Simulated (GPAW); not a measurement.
# Optical response of FeS2 (Marcasite), part 2 of 2

Aim: the dielectric function of FeS2 (Marcasite), and the optical constants that follow from it. The cell comes from an older database entry, whose edges can differ from later determinations, mostly by under a per cent.

GPAW 26.7.0; DFT, LDA, plane-wave PAW (GPAW data sets), scalar-relativistic, RPA, optical limit.

So far. Step 2 (Ground state): There is a gap, 0.72 eV on this mesh (points off the mesh can give less), so no carriers' term is needed.

The database entry behind the starting cell differs from later determinations by our own check (an axis about 0.6 % short against later determinations), so it need not match the best structure at ambient conditions.

### 4. Dielectric function, RPA

Transitions between filled and empty bands, summed over the zone, give the optical response, so mesh, band count and broadening shape it.

The induced potential is part of this response.

This step: DFT, LDA, plane-wave PAW (GPAW data sets), scalar-relativistic, RPA, optical limit (GPAW 26.7.0).

df.py reads:

```python
from gpaw.response.df import DielectricFunction

df = DielectricFunction('full.gpw', frequencies={'type': 'nonlinear', 'domega0': 0.03, 'omega2': 8},
                        ecut=50,
                        eta=0.1,
                        nbands=48,
                        txt='df.txt')
for direction in ['x', 'y', 'z']:
    df.get_dielectric_function(xc='RPA', direction=direction, filename=f'df_{direction}.csv')
```

Started as:

```console
OMP_NUM_THREADS=1 python df.py
```

Numbers of over 12 decimals in the logs are rounded to 6 here.

The program printed:

```text
Using integrator: PointIntegrator
NonLinearFrequencyDescriptor(from 0.000 to 33.197 eV, 408 points)
Nonperiodic BCs:  [False False False]
Using integrator: PointIntegrator
NonLinearFrequencyDescriptor(from 0.000 to 33.197 eV, 408 points)
Nonperiodic BCs:  [False False False]

Calculating chi0 body with:
    Ground state adapter containing:
    Number of spins: 2
    Number of kpoints: 288
    Number of irreducible kpoints: 100
    Number of completely occupied states: 20
    Number of partially occupied states: 20

    Linear response parametrization:
    q_c: [0.0, 0.0, 0.0]
    Number of frequency points: 408
    Planewave cutoff: 50.0
    Number of bands: 48
    Number of planewaves: 65
    Broadening (eta): 0.1

Integrating chi0 body.

Symmetries of q_c:
    Direct symmetries (Uq -> q): 4
    Indirect symmetries (TUq -> q): 0
In total 4 allowed symmetries.

100 groups of equivalent kpoints. 65.277778% reduction.

Integral kind: spectral function

Calculating chi0 optical extensions with:
    Ground state adapter containing:
    Number of spins: 2
    Number of kpoints: 288
    Number of irreducible kpoints: 100
    Number of completely occupied states: 20
    Number of partially occupied states: 20

    Linear response parametrization:
    Number of frequency points: 408
    Planewave cutoff: 50.0
    Number of bands: 48
    Number of planewaves: 65
    Broadening (eta): 0.1
Integrating chi0 head and wings.

Symmetries of q_c:
    Direct symmetries (Uq -> q): 4
    Indirect symmetries (TUq -> q): 0
In total 4 allowed symmetries.

100 groups of equivalent kpoints. 65.277778% reduction.

Integral kind: spectral function wings
```

Wall time 39 s (1 thread of Arm Neoverse V2, shared host); peak memory 0.33 GiB.

Numbers from this step:

```
electronic dielectric constant ε∞, mean over x, y and z (by symmetry where fewer were run) : 20.11
```

The Im ε has structure finer than the step of the table below, so its rows give means over 0.5 eV, whole bins alone (the curve runs from 0 to 12.9 eV). Peaks (eV: height): E ∥ x 1.25: 14.0, 2.59: 25.8, 12.42: 6.97; E ∥ y 2.74: 27.9, 12.59: 7.68; E ∥ z 2.28: 20.0, 12.42: 8.29.

Sum at mesh points, not converged in k; values under the direct gap are tails of Lorentzian lines. The Im ε by photon energy; means over each step:

```csv
photon energy (eV),E ∥ x,E ∥ y,E ∥ z
0.5,0.583,0.398,0.438
1.0,5.91,2.90,4.03
1.5,10.9,7.50,8.29
2.0,16.0,17.7,15.3
2.5,22.9,25.6,17.9
3.0,21.0,22.3,17.2
3.5,16.5,16.1,14.4
4.0,13.8,13.7,14.0
4.5,10.7,10.2,8.22
5.0,8.99,9.54,6.05
5.5,8.83,7.92,5.82
6.0,7.62,6.55,5.44
6.5,6.82,5.27,5.01
7.0,5.95,4.37,4.40
7.5,5.23,4.06,4.76
8.0,4.89,3.87,4.69
8.5,4.29,4.21,4.16
9.0,4.58,5.57,4.16
9.5,4.15,5.44,5.66
10.0,4.27,5.81,5.85
10.5,4.42,6.00,6.38
11.0,4.88,5.41,6.18
11.5,5.20,4.69,5.61
12.0,5.69,5.04,6.15
12.5,6.71,7.09,7.49
```

Sum at mesh points, not converged in k. Reflectivity at normal incidence against photon energy; read off at these points:

```csv
photon energy (eV),E ∥ x (%),E ∥ y (%),E ∥ z (%)
0.000,41.7,40.5,38.7
0.250,41.9,40.7,38.9
0.500,42.7,41.3,39.6
0.750,44.2,42.4,41.0
1.000,47.4,44.5,43.8
1.178,48.8,45.4,44.2
1.250,48.1,45.4,43.9
1.500,43.3,45.3,42.0
1.750,47.8,48.7,44.6
2.000,47.8,50.7,47.5
2.250,49.4,52.7,48.8
2.500,52.0,52.0,45.8
2.585,53.1,52.6,45.7
2.750,51.6,55.1,46.0
2.819,50.9,55.4,47.0
3.000,51.9,53.6,47.8
3.250,49.6,50.3,44.5
3.500,47.5,48.3,45.3
3.750,47.9,47.9,43.1
3.893,49.6,48.2,46.2
4.000,47.7,47.8,49.0
4.156,45.7,47.2,50.6
4.250,44.0,47.6,48.9
4.500,44.4,41.8,43.1
4.750,40.3,42.2,36.7
5.000,37.4,41.8,33.7
5.250,39.5,41.9,27.1
5.367,41.1,40.7,27.4
5.500,40.1,39.3,29.5
5.750,37.3,39.6,28.3
6.000,39.2,37.8,27.1
6.250,35.3,35.6,26.5
6.500,35.1,34.1,26.8
6.750,36.4,30.0,23.5
7.000,34.4,28.6,21.8
7.250,32.1,23.0,21.3
7.500,29.3,24.4,24.0
7.750,30.3,20.3,24.6
8.000,28.8,20.3,23.3
8.250,27.6,19.6,22.7
8.500,27.8,21.0,20.1
8.750,21.6,22.7,21.0
9.000,26.8,27.3,20.9
9.250,24.9,26.6,21.5
9.500,23.6,27.9,26.2
9.750,21.0,24.8,27.8
10.000,23.0,27.0,27.6
10.250,23.3,31.8,26.9
10.500,22.2,31.3,29.5
10.750,24.2,29.8,30.9
11.000,24.3,31.1,31.2
11.250,26.3,29.2,29.7
11.500,26.2,27.8,29.4
11.750,26.6,25.8,27.7
12.000,27.8,25.8,28.4
12.250,30.5,28.3,34.4
12.500,35.5,36.2,42.3
12.668,37.3,41.0,45.0
12.750,37.7,41.8,44.3
```

The loss function −Im 1/ε at q → 0 has structure finer than the step of the table below, so its rows give means over 0.25 eV, whole bins alone (the curve runs from 0 to 12.9 eV). Peaks (eV: height): E ∥ x 8.641: 0.259, 9.684: 0.235; E ∥ y 7.267: 0.248, 7.670: 0.241, 9.684: 0.179, 11.556: 0.215; E ∥ z 5.173: 0.184, 6.820: 0.200, 8.454: 0.196, 11.710: 0.178.

Sum at mesh points, not converged in k; values under the direct gap are tails of Lorentzian lines. The loss function −Im 1/ε at q → 0 by energy loss; means over each step:

```csv
energy loss (eV),E ∥ x,E ∥ y,E ∥ z
0.25,4.6e-4,3.8e-4,4.9e-4
0.50,0.00103,8.4e-4,0.00108
0.75,0.00204,0.00156,0.00213
1.00,0.00584,0.00412,0.00636
1.25,0.0166,0.00923,0.0153
1.50,0.0184,0.00993,0.0171
1.75,0.0168,0.0122,0.0166
2.00,0.0212,0.0173,0.0221
2.25,0.0243,0.0223,0.0312
2.50,0.0278,0.0291,0.0408
2.75,0.0371,0.0330,0.0427
3.00,0.0440,0.0456,0.0508
3.25,0.0527,0.0538,0.0605
3.50,0.0605,0.0636,0.0645
3.75,0.0618,0.0657,0.0688
4.00,0.0738,0.0732,0.0662
4.25,0.0855,0.0846,0.0888
4.50,0.0915,0.101,0.120
4.75,0.110,0.100,0.149
5.00,0.111,0.103,0.161
5.25,0.103,0.115,0.175
5.50,0.113,0.124,0.154
5.75,0.125,0.140,0.165
6.00,0.128,0.146,0.170
6.25,0.148,0.173,0.170
6.50,0.146,0.186,0.184
6.75,0.149,0.206,0.196
7.00,0.170,0.231,0.179
7.25,0.188,0.241,0.177
7.50,0.189,0.219,0.152
7.75,0.188,0.231,0.164
8.00,0.208,0.206,0.181
8.25,0.208,0.191,0.178
8.50,0.232,0.171,0.189
8.75,0.224,0.145,0.161
9.00,0.196,0.142,0.160
9.25,0.220,0.157,0.126
9.50,0.224,0.166,0.121
9.75,0.224,0.172,0.137
10.00,0.201,0.148,0.142
10.25,0.204,0.145,0.142
10.50,0.196,0.167,0.137
10.75,0.182,0.179,0.143
11.00,0.185,0.179,0.159
11.25,0.173,0.203,0.167
11.50,0.179,0.210,0.173
11.75,0.175,0.204,0.175
12.00,0.162,0.188,0.153
12.25,0.150,0.154,0.128
12.50,0.144,0.132,0.123
12.75,0.156,0.143,0.152
```

Sum at mesh points, not converged in k; values under the direct gap are tails of Lorentzian lines. Im ε, E ∥ x against photon energy; read off at these points:

```csv
photon energy (eV),without local fields,with local fields
0.000,0,0
0.250,0.224,0.219
0.500,0.541,0.528
0.750,1.23,1.20
1.000,4.72,4.55
1.250,14.4,14.0
1.500,9.55,9.41
1.750,13.5,13.1
2.000,15.9,15.6
2.250,19.6,19.2
2.500,24.3,24.1
2.585,25.6,25.8
2.750,22.5,23.0
3.000,20.9,21.6
3.250,17.7,18.5
3.500,15.6,16.0
3.750,15.6,16.1
4.000,12.8,13.3
4.250,11.0,11.5
4.500,11.4,11.1
4.750,9.84,8.98
5.000,9.74,8.77
5.250,10.8,9.70
5.500,10.1,8.87
5.750,8.79,7.91
6.000,9.04,8.02
6.250,7.65,6.73
6.500,7.85,6.94
6.750,7.41,6.81
7.000,6.17,5.78
7.250,5.61,5.25
7.500,5.50,5.23
7.750,5.80,5.32
8.000,5.14,4.72
8.250,5.73,4.75
8.500,5.33,4.37
8.750,4.98,3.97
9.000,6.71,4.97
9.250,5.48,4.34
9.500,5.41,4.20
9.750,4.97,3.81
10.000,6.17,4.38
10.250,8.52,4.39
10.500,14.7,4.30
10.750,15.0,4.80
11.000,17.8,4.71
11.177,21.3,5.07
11.250,20.1,5.29
11.500,15.2,5.10
11.750,12.7,5.22
12.000,7.76,5.67
12.250,4.22,6.28
12.500,4.15,6.96
12.750,4.40,6.31
```

At chosen wavelengths:

```csv
wavelength (nm),n x,k x,R (%) x,1/α x,n y,k y,R (%) y,1/α y
1064,5.43,1.030,48.8,82 nm,5.07,0.500,45.3,169 nm
800,4.68,0.911,43.5,70 nm,5.14,0.647,46.1,98 nm
532,4.89,2.066,49.8,20 nm,5.10,2.540,53.3,17 nm
405,3.53,2.856,50.8,11 nm,3.31,3.002,52.0,11 nm
308,2.52,2.583,47.1,9.5 nm,2.56,2.622,47.6,9.3 nm
248,2.24,1.955,37.4,10 nm,2.21,2.211,41.8,8.9 nm
193,1.90,1.786,34.5,8.6 nm,1.63,1.714,33.9,9.0 nm
```

Below the direct gap, k and the depth come from the tails of the Lorentzian lines, not from transitions.

Rows near the edge hang on the gap, which this functional as a rule makes too small, and phonon-assisted absorption is left out.

### 5. Results

| Property | Result |
| --- | --- |
| electronic dielectric constant ε∞, mean over x, y and z (by symmetry where fewer were run) (RPA) | 20.1 |

At this level (LDA, RPA) FeS2 has a mean ε∞ = 20.1 and n = 5.03 at 1550 nm (E ∥ x). On the mesh the gap is 0.75 eV and the least direct gap 1.06 eV, so on this mesh the band edges lie at different points. Local fields change the static value along x from 22.57 to 21.59 (-4 %). The static values by axis are 21.59 (x), 20.30 (y), 18.44 (z). Excitons and phonon-assisted transitions are missing; LDA gaps are as a rule too small, which pulls the onset down and ε∞ up. The magnetic state comes from one start and need not be the lowest. The curves end at 13 eV, about where the summed bands run out. In this version of GPAW the matrix elements of the optical limit are incomplete, which can lower ε − 1 by up to a tenth where first-row anions or d states rule, and shift it by more in d metals. The sum runs over mesh points 0.24 Å⁻¹ apart with no interpolation, so peaks are partly noise of the mesh; over so small a direct gap single mesh points weigh heavily, so ε∞, n and their changes from run to run can be far off.

[Machine, clock and banner lines and Python warnings are left out of the logs.]

[Logs are printed without paths, hosts, clocks, repeated set-up lines and the standing remarks that a program may print on its own settings, such as how far it seeks lower states.]

[Hosts, paths, dates, database ids (printed as entryN), source tags and the programs' standing remarks are cut or masked in the printed files.]
